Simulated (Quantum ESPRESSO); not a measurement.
# TiO2 (Rutile): the gap against the share of exact exchange

How does the gap of TiO2 (Rutile) depend on the share of exact exchange in a hybrid functional?

Method: DFT PBE, scalar-relativistic, plane waves, PseudoDojo norm-conserving pseudopotentials, table sr-pbe-0.4.1-standard, in the first sound run; inputs show where later runs differ, in Quantum ESPRESSO 7.5.

### 1. The structure

The structure is tetragonal, space group P4_2/mnm (No. 136). The conventional cell has a = 4.592 Å, b = 4.592 Å, c = 2.957 Å, α = 90.00°, β = 90.00°, γ = 90.00°. Ti has 6 O at 1.95 to 1.98 Å nearest. Nearest to O lie 3 Ti at 1.95 to 1.98 Å. Farther neighbours and most contacts between anions are not listed.

Coordinates:

```cif
data_structure
_symmetry_space_group_name_H-M 'P 1'
_symmetry_Int_Tables_number 1
_cell_length_a 4.5922
_cell_length_b 4.5922
_cell_length_c 2.9574
_cell_angle_alpha 90.000
_cell_angle_beta 90.000
_cell_angle_gamma 90.000
_cell_volume 62.37
loop_
_atom_site_label
_atom_site_type_symbol
_atom_site_fract_x
_atom_site_fract_y
_atom_site_fract_z
_atom_site_occupancy
Ti1 Ti 0.00000 0.00000 0.00000 1
Ti2 Ti 0.50000 0.50000 0.50000 1
O3 O 0.30496 0.30496 0.00000 1
O4 O 0.19504 0.80496 0.50000 1
O5 O 0.69504 0.69504 0.00000 1
O6 O 0.80496 0.19504 0.50000 1
```

### 2. Ground state

The semilocal ground state, on a finer mesh, as the point of departure.

scf.in

```
 &control
    calculation='scf',
    prefix='x',
    outdir='./tmp',
    pseudo_dir='./pseudo',
    tprnfor=.true.,
    tstress=.true.,
 /
 &system
    ibrav=0,
    nat=6,
    ntyp=2,
    ecutwfc=84.0,
    occupations='fixed',
    nbnd=26,
 /
 &electrons
    conv_thr=1.0d-12,
    mixing_beta=0.7,
    electron_maxstep=100,
 /
ATOMIC_SPECIES
 Ti     47.8670  Ti.upf
 O      15.9990  O.upf
CELL_PARAMETERS angstrom
     4.592200000    0.000000000    0.000000000
     0.000000000    4.592200000    0.000000000
     0.000000000    0.000000000    2.957400000
ATOMIC_POSITIONS crystal
 Ti     0.000000000   0.000000000   0.000000000
 Ti     0.500000000   0.500000000   0.500000000
 O      0.304960000   0.304960000   0.000000000
 O      0.195040000   0.804960000   0.500000000
 O      0.695040000   0.695040000   0.000000000
 O      0.804960000   0.195040000   0.500000000
K_POINTS automatic
 6 6 10 0 0 0
```

Launch:

```bash
$ OMP_NUM_THREADS=1 mpirun -n 4 pw.x -nk 4 -in scf.in > scf.out
```

Log:

```text
Program PWSCF v.7.5

     This program is part of the open-source Quantum ESPRESSO suite
     for quantum simulation of materials; please cite
         "P. Giannozzi et al., J. Phys.:Condens. Matter 21 395502 (2009);
         "P. Giannozzi et al., J. Phys.:Condens. Matter 29 465901 (2017);
         "P. Giannozzi et al., J. Chem. Phys. 152 154105 (2020);
     in publications or presentations arising from this work. More details at

     Message from routine setup:
     using ibrav=0 with symmetry is DISCOURAGED, use correct ibrav instead

     G-vector sticks info
     --------------------
     sticks:   dense  smooth     PW     G-vecs:    dense   smooth      PW
     Sum        2017    2017    593                43841    43841    6993

     Using Slab Decomposition

     bravais-lattice index     =            0
     lattice parameter (alat)  =       8.6780  a.u.
     unit-cell volume          =     420.8703 (a.u.)^3
     number of atoms/cell      =            6
     number of atomic types    =            2
     number of electrons       =        48.00
     number of Kohn-Sham states=           26
     kinetic-energy cutoff     =      84.0000  Ry
     charge density cutoff     =     336.0000  Ry
     scf convergence threshold =      1.0E-12
     mixing beta               =       0.7000
     number of iterations used =            8  plain     mixing
     Exchange-correlation= PBE
                           (   1   4   3   4   0   0   0)

     celldm(1)=   8.678000  celldm(2)=   0.000000  celldm(3)=   0.000000
     celldm(4)=   0.000000  celldm(5)=   0.000000  celldm(6)=   0.000000

     crystal axes: (cart. coord. in units of alat)
               a(1) = (   1.000000   0.000000   0.000000 )
               a(2) = (   0.000000   1.000000   0.000000 )
               a(3) = (   0.000000   0.000000   0.644005 )

     reciprocal axes: (cart. coord. in units 2 pi/alat)
               b(1) = (  1.000000  0.000000  0.000000 )
               b(2) = (  0.000000  1.000000  0.000000 )
               b(3) = (  0.000000  0.000000  1.552783 )

     PseudoPot. # 1 for Ti read from file:
     ./pseudo/Ti.upf
     Pseudo is Norm-conserving + core correction, Zval = 12.0
     Using radial grid of 1586 points,  6 beta functions with:
                l(1) =   0
                l(2) =   0
                l(3) =   1
                l(4) =   1
                l(5) =   2
                l(6) =   2

     PseudoPot. # 2 for O  read from file:
     ./pseudo/O.upf
     Pseudo is Norm-conserving + core correction, Zval =  6.0
     Using radial grid of  936 points,  5 beta functions with:
                l(1) =   0
                l(2) =   0
                l(3) =   1
                l(4) =   1
                l(5) =   2

     atomic species   valence    mass     pseudopotential
     Ti               12.00    47.86700     Ti( 1.00)
     O                 6.00    15.99900     O ( 1.00)

     16 Sym. Ops., with inversion, found ( 8 have fractional translation)

   Cartesian axes

     site n.     atom                  positions (alat units)
         1        Ti     tau(   1) = (   0.0000000   0.0000000   0.0000000  )
         2        Ti     tau(   2) = (   0.5000000   0.5000000   0.3220025  )
         3        O      tau(   3) = (   0.3049600   0.3049600   0.0000000  )
         4        O      tau(   4) = (   0.1950400   0.8049600   0.3220025  )
         5        O      tau(   5) = (   0.6950400   0.6950400   0.0000000  )
         6        O      tau(   6) = (   0.8049600   0.1950400   0.3220025  )

     number of k points=    60
                       cart. coord. in units 2pi/alat
        k(    1) = (   0.0000000   0.0000000   0.0000000), wk =   0.0055556
        k(    2) = (   0.0000000   0.0000000   0.1552783), wk =   0.0111111
        k(    3) = (   0.0000000   0.0000000   0.3105566), wk =   0.0111111
        k(    4) = (   0.0000000   0.0000000   0.4658349), wk =   0.0111111
        k(    5) = (   0.0000000   0.0000000   0.6211131), wk =   0.0111111
        k(    6) = (   0.0000000   0.0000000  -0.7763914), wk =   0.0055556
        k(    7) = (   0.0000000   0.1666667   0.0000000), wk =   0.0222222
        k(    8) = (   0.0000000   0.1666667   0.1552783), wk =   0.0444444
        k(    9) = (   0.0000000   0.1666667   0.3105566), wk =   0.0444444
        k(   10) = (   0.0000000   0.1666667   0.4658349), wk =   0.0444444
        k(   11) = (   0.0000000   0.1666667   0.6211131), wk =   0.0444444
        k(   12) = (   0.0000000   0.1666667  -0.7763914), wk =   0.0222222
        k(   13) = (   0.0000000   0.3333333   0.0000000), wk =   0.0222222
        k(   14) = (   0.0000000   0.3333333   0.1552783), wk =   0.0444444
        k(   15) = (   0.0000000   0.3333333   0.3105566), wk =   0.0444444
        k(   16) = (   0.0000000   0.3333333   0.4658349), wk =   0.0444444
[...]
k(   53) = (   0.3333333  -0.5000000   0.6211131), wk =   0.0444444
        k(   54) = (   0.3333333  -0.5000000  -0.7763914), wk =   0.0222222
        k(   55) = (  -0.5000000  -0.5000000   0.0000000), wk =   0.0055556
        k(   56) = (  -0.5000000  -0.5000000   0.1552783), wk =   0.0111111
        k(   57) = (  -0.5000000  -0.5000000   0.3105566), wk =   0.0111111
        k(   58) = (  -0.5000000  -0.5000000   0.4658349), wk =   0.0111111
        k(   59) = (  -0.5000000  -0.5000000   0.6211131), wk =   0.0111111
        k(   60) = (  -0.5000000  -0.5000000  -0.7763914), wk =   0.0055556

     Dense  grid:    43841 G-vectors     FFT dimensions: (  54,  54,  36)

     Initial potential from superposition of free atoms

     starting charge      47.9968, renormalised to      48.0000
     Starting wfcs are   36 randomized atomic wfcs

     per-process dynamical memory:    67.2 Mb

     Self-consistent Calculation

     iteration #  1     ecut=    84.00 Ry     beta= 0.70
     Davidson diagonalization with overlap
     ethr =  1.00E-02,  avg # of iterations =  2.0

     total energy              =    -368.90271956 Ry
     estimated scf accuracy    <       2.80654133 Ry

     iteration #  2     ecut=    84.00 Ry     beta= 0.70
     Davidson diagonalization with overlap
     ethr =  5.85E-03,  avg # of iterations =  7.2

     total energy              =    -365.65325845 Ry
     estimated scf accuracy    <      31.84247001 Ry

     iteration #  3     ecut=    84.00 Ry     beta= 0.70
     Davidson diagonalization with overlap
     ethr =  5.85E-03,  avg # of iterations =  6.2

     total energy              =    -370.40744751 Ry
     estimated scf accuracy    <       0.28684639 Ry

     iteration #  4     ecut=    84.00 Ry     beta= 0.70
[...]
5.2113   6.8233   6.8233   6.8707   8.0291   8.5072   8.5072   9.1133
    11.3292  11.4774

          k = 0.0000 0.0000 0.3106 (  5456 PWs)   bands (ev):

   -47.6856 -47.6716 -23.9938 -23.9938 -23.9836 -23.9579 -23.8629 -23.8629
    -8.5992  -7.6138  -7.2559  -7.2559   3.9344   4.2073   4.7116   5.0714
     5.0714   6.1901   7.1591   7.2109   7.2109   7.9966   7.9966   8.9041
    11.4374  11.6639

          k = 0.0000 0.0000 0.4658 (  5460 PWs)   bands (ev):

   -47.6711 -47.6610 -24.1194 -24.1018 -23.9532 -23.9532 -23.8602 -23.8602
    -8.2047  -7.4592  -7.4185  -7.4185   4.4434   4.5536   5.0934   5.0934
     5.2571   5.5324   6.3026   7.3482   7.3482   7.5217   7.5217   8.4130
    11.4843  11.8593

          k = 0.0000 0.0000 0.6211 (  5480 PWs)   bands (ev):

   -47.6585 -47.6531 -24.2258 -24.2170 -23.9139 -23.9139 -23.8643 -23.8643
    -7.8094  -7.5491  -7.5491  -7.4034   4.6958   4.7259   5.2866   5.2866
     5.3339   5.7603   5.9748   6.7287   6.7287   7.6652   7.6884   7.6884
    11.7515  12.0988

          k = 0.0000 0.0000-0.7764 (  5488 PWs)   bands (ev):

   -47.6519 -47.6519 -24.2632 -24.2632 -23.8902 -23.8902 -23.8745 -23.8745
[...]
12.1676  12.1676

          k = 0.0000 0.1667 0.0000 (  5457 PWs)   bands (ev):

[...]
11.2279  11.5690

          k = 0.0000 0.1667 0.1553 (  5458 PWs)   bands (ev):

[...]
11.4498  11.6765

          k = 0.0000 0.1667 0.3106 (  5463 PWs)   bands (ev):

[...]
11.4421  11.8542

          k = 0.0000 0.1667 0.4658 (  5481 PWs)   bands (ev):

[...]
11.3783  11.9975

          k = 0.0000 0.1667 0.6211 (  5487 PWs)   bands (ev):

[...]
11.5564  12.1627

          k = 0.0000 0.1667-0.7764 (  5484 PWs)   bands (ev):

[...]
11.9033  11.9033

          k = 0.0000 0.3333 0.0000 (  5449 PWs)   bands (ev):

[...]
11.5216  11.7790

          k = 0.0000 0.3333 0.1553 (  5469 PWs)   bands (ev):

[...]
11.6704  11.8749

          k = 0.0000 0.3333 0.3106 (  5461 PWs)   bands (ev):

[...]
11.6250  12.0278

          k = 0.0000 0.3333 0.4658 (  5478 PWs)   bands (ev):

[...]
11.3448  11.9862

          k = 0.0000 0.3333 0.6211 (  5487 PWs)   bands (ev):

[...]
k = 0.0000 0.3333-0.7764 (  5496 PWs)   bands (ev):

[...]
k = 0.0000-0.5000 0.0000 (  5478 PWs)   bands (ev):

[...]
k = 0.0000-0.5000 0.1553 (  5490 PWs)   bands (ev):

[...]
k = 0.0000-0.5000 0.3106 (  5474 PWs)   bands (ev):

[...]
k = 0.0000-0.5000 0.4658 (  5496 PWs)   bands (ev):

[...]
k = 0.0000-0.5000 0.6211 (  5470 PWs)   bands (ev):

[...]
k = 0.0000-0.5000-0.7764 (  5500 PWs)   bands (ev):

[...]
k = 0.1667 0.1667 0.0000 (  5464 PWs)   bands (ev):

[...]
k = 0.1667 0.1667-0.7764 (  5488 PWs)   bands (ev):

[...]
k = 0.1667 0.3333 0.3106 (  5464 PWs)   bands (ev):

[...]
k = 0.1667 0.3333 0.4658 (  5468 PWs)   bands (ev):

[...]
k = 0.1667 0.3333 0.6211 (  5484 PWs)   bands (ev):

[...]
k = 0.1667 0.3333-0.7764 (  5484 PWs)   bands (ev):

[...]
k = 0.1667-0.5000 0.0000 (  5474 PWs)   bands (ev):

[...]
k = 0.1667-0.5000 0.1553 (  5464 PWs)   bands (ev):

[...]
k = 0.1667-0.5000 0.3106 (  5474 PWs)   bands (ev):

[...]
k = 0.1667-0.5000 0.4658 (  5484 PWs)   bands (ev):

[...]
k = 0.1667-0.5000 0.6211 (  5464 PWs)   bands (ev):

[...]
k = 0.1667-0.5000-0.7764 (  5484 PWs)   bands (ev):

[...]
k = 0.3333 0.3333 0.0000 (  5474 PWs)   bands (ev):

[...]
k = 0.3333 0.3333 0.1553 (  5461 PWs)   bands (ev):

[...]
k = 0.3333 0.3333 0.3106 (  5463 PWs)   bands (ev):

[...]
k = 0.3333 0.3333 0.4658 (  5472 PWs)   bands (ev):

[...]
k = 0.3333 0.3333 0.6211 (  5470 PWs)   bands (ev):

[...]
k = 0.3333 0.3333-0.7764 (  5462 PWs)   bands (ev):

[...]
k = 0.3333-0.5000 0.0000 (  5464 PWs)   bands (ev):

[...]
k = 0.3333-0.5000 0.1553 (  5478 PWs)   bands (ev):

[...]
k = 0.3333-0.5000 0.3106 (  5474 PWs)   bands (ev):

[...]
k = 0.3333-0.5000 0.4658 (  5456 PWs)   bands (ev):

[...]
k = 0.3333-0.5000 0.6211 (  5464 PWs)   bands (ev):

[...]
11.6653  11.6653

          k = 0.3333-0.5000-0.7764 (  5456 PWs)   bands (ev):

[...]
11.5438  11.5438

          k =-0.5000-0.5000 0.0000 (  5444 PWs)   bands (ev):

[...]
11.1183  11.1183

          k =-0.5000-0.5000 0.1553 (  5444 PWs)   bands (ev):

[...]
11.3120  11.3120

          k =-0.5000-0.5000 0.3106 (  5484 PWs)   bands (ev):

[...]
11.6980  11.6980

          k =-0.5000-0.5000 0.4658 (  5476 PWs)   bands (ev):

[...]
-7.7296  -7.7296  -7.5233  -7.5233   4.4205   4.4205   4.4512   4.4512
     6.0425   6.0425   7.0164   7.0164   7.5229   7.5229   8.0332   8.0332
    12.0645  12.0649

          k =-0.5000-0.5000 0.6211 (  5440 PWs)   bands (ev):

   -47.6557 -47.6557 -24.2206 -24.2206 -23.9192 -23.9192 -23.8630 -23.8630
    -7.6451  -7.6451  -7.4944  -7.4944   4.4287   4.4287   4.6077   4.6077
     5.6720   5.6720   6.6094   6.6094   7.7778   7.7778   8.3718   8.3718
    11.9354  11.9354

          k =-0.5000-0.5000-0.7764 (  5472 PWs)   bands (ev):

   -47.6518 -47.6518 -24.2624 -24.2624 -23.8924 -23.8924 -23.8761 -23.8761
    -7.6916  -7.6916  -7.4031  -7.4031   4.4473   4.4473   4.5990   4.5990
     5.6294   5.6294   6.4381   6.4381   7.8868   7.8868   8.4837   8.4837
    11.7932  11.7932

     highest occupied, lowest unoccupied level (ev):     9.1602   11.0770

!    total energy              =    -370.42121466 Ry
     estimated scf accuracy    <          7.7E-15 Ry

     The total energy is the sum of the following terms:
     one-electron contribution =    -123.12012700 Ry
     hartree contribution      =      85.42041602 Ry
     xc contribution           =     -68.33991048 Ry
     ewald contribution        =    -264.38159320 Ry

     convergence has been achieved in  32 iterations

     Forces acting on atoms (cartesian axes, Ry/au):

     atom    1 type  1   force =     0.00000000    0.00000000    0.00000000
     atom    2 type  1   force =     0.00000000    0.00000000    0.00000000
     atom    3 type  2   force =    -0.00230334   -0.00230334    0.00000000
     atom    4 type  2   force =     0.00230334   -0.00230334    0.00000000
     atom    5 type  2   force =     0.00230334    0.00230334   -0.00000000
     atom    6 type  2   force =    -0.00230334    0.00230334   -0.00000000

     Total force =     0.006515     Total SCF correction =     0.000000

     Computing stress (Cartesian axis) and pressure

          total   stress  (Ry/bohr**3)                   (kbar)     P=       47.54
   0.00034028   0.00000000   0.00000000           50.06        0.00        0.00
   0.00000000   0.00034028   0.00000000            0.00       50.06        0.00
   0.00000000   0.00000000   0.00028891            0.00        0.00       42.50

     Writing all to output data dir ./tmp/x.save/ :
     XML data file, charge density, pseudopotentials, collected wavefunctions

   JOB DONE.
```

It took 89 s on 4 MPI ranks of AMD EPYC 7R43, shared host; peak memory 0.12 GiB.

Numbers from this step:

| Item | Value |
| --- | --- |
| free energy | -5039.8374 eV |
| energy per atom | -839.9729 eV |
| volume per atom | 10.39 Å³ |
| pressure | 4.754 GPa |
| gap on the ground-state mesh | 1.917 eV |

Force by atom:

```
atom  x (eV/Å)  y (eV/Å)  z (eV/Å)    size
 Ti1    0.0000    0.0000    0.0000  0.0000
 Ti2    0.0000    0.0000    0.0000  0.0000
  O3   -0.0592   -0.0592    0.0000  0.0837
  O4    0.0592   -0.0592    0.0000  0.0837
  O5    0.0592    0.0592    0.0000  0.0837
  O6   -0.0592    0.0592    0.0000  0.0837
```

At this level the gap is 1.92 eV on the k-mesh of the self-consistent run, which can miss the band edges.

[end of part 1 of 3]

[Launcher and loader lines and one remark on files are left out of these logs.]

[Logs are printed without paths, hosts, clocks, repeated set-up lines and the standing remarks that a program may print on its own settings, such as how far it seeks lower states.]

[Hosts, paths, dates, database ids (printed as entryN), source tags and the programs' standing remarks are cut or masked in the printed files.]
